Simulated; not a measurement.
## Ca3SnO (Pm-3m): vibrational entropy S against temperature, fitted and tested on a withheld row

System: Ca3SnO (Pm-3m), 3 Ca, 1 Sn and 1 O in the cell. Cell as run: a = 4.774, b = 4.774, c = 4.774 Å, angles 90.0, 90.0, 90.0°, 5 atoms. From the study “Ca3SnO (Pm-3m): phonons and vibrational spectra”.

Method: DFT PBEsol, scalar-relativistic, plane waves, PAW; PAW set soft_1. Settings shared by all rows: cutoff 420 eV, 8×8×8 k-mesh, 2×2×2 q-mesh, Methfessel-Paxton occupations, smearing width 0.2 eV, PAW set soft 1. Spin-orbit coupling is left out, which can matter for the heavy elements here. These are harmonic frequencies at zero temperature: anharmonic shifts, linewidths and thermal expansion are left out.

Harmonic thermodynamic functions per atom, from the density of states. Interpolated from a 2×2×2 q mesh.

Computed values, one withheld:

```csv
temperature (K),vibrational entropy S (J/mol-atom/K)
0,0.00
50,2.69
100,9.72
200,22.18
300,31.14
400,?
500,43.25
600,47.68
700,51.46
800,54.74
900,57.65
1000,60.26
```

Q: What vibrational entropy S should the row at temperature = 400 K hold? Fit a suitable law to the other rows.

**Law.** At high temperature the harmonic entropy is S = 3R [ln(T/θ₀) + 1] + b/T², with kθ₀ the geometric mean of ħω, so S − 3R ln T is a straight line in 1/T² (3R = 24.943 J/(mol K), T in K). Only rows from 300 K up are used. In symbols, S − 3R ln T = c0 + c1 (10⁴/T²), with vibrational entropy S in J/mol-atom/K.

**Fit.** Least squares on 7 rows: the means are 0.0338953 for 10⁴/T² and -111.827 for S − 3R ln T; the sums about the means are Sxx = 0.00758787 and Sxy = 0.068542. So c1 = Sxy/Sxx = 9.0331 and c0 = -111.827 − c1 × 0.0338953 = -112.133.

```
temperature (K)    10⁴/T²  S − 3R ln T  computed     fit  computed − fit
            300   0.11111    -111.1317     31.14  31.142          -0.002
            500      0.04    -111.7635     43.25  43.242           0.008
            600  0.027778    -111.8812     47.68  47.679           0.001
            700  0.020408    -111.9462     51.46  51.458           0.002
            800  0.015625    -111.9969     54.74  54.745          -0.005
            900  0.012346    -112.0249     57.65  57.653          -0.003
           1000      0.01    -112.0429     60.26  60.260           0.000
```

The intercept is 3R (1 − ln θ₀), so θ₀ = exp(1 − c0/3R) = 244 K, or 169 cm⁻¹.

**Prediction.** At temperature = 400 K, 10⁴/T² = 0.0625, the fit gives S − 3R ln T = -111.5684, so the law predicts 37.879 J/mol-atom/K. The computed value is 37.89 J/mol-atom/K, 0.011 above the prediction (under 0.1 % of it). The row lies between fitted rows, so this is an interpolation.

Cost of the run (DFPT phonons, PBEsol, Ca3SnO, 5 atoms, k-mesh 8×8×8, cutoff 420 eV, q-mesh 2×2×2): 3.8 min of wall time on 4 threads of Arm Neoverse V1, shared host.

[Logs are printed without paths, hosts, clocks, repeated set-up lines and the standing remarks that a program may print on its own settings, such as how far it seeks lower states.]

[Hosts, paths, dates, database ids (printed as entryN), source tags and the programs' standing remarks are cut or masked in the printed files.]
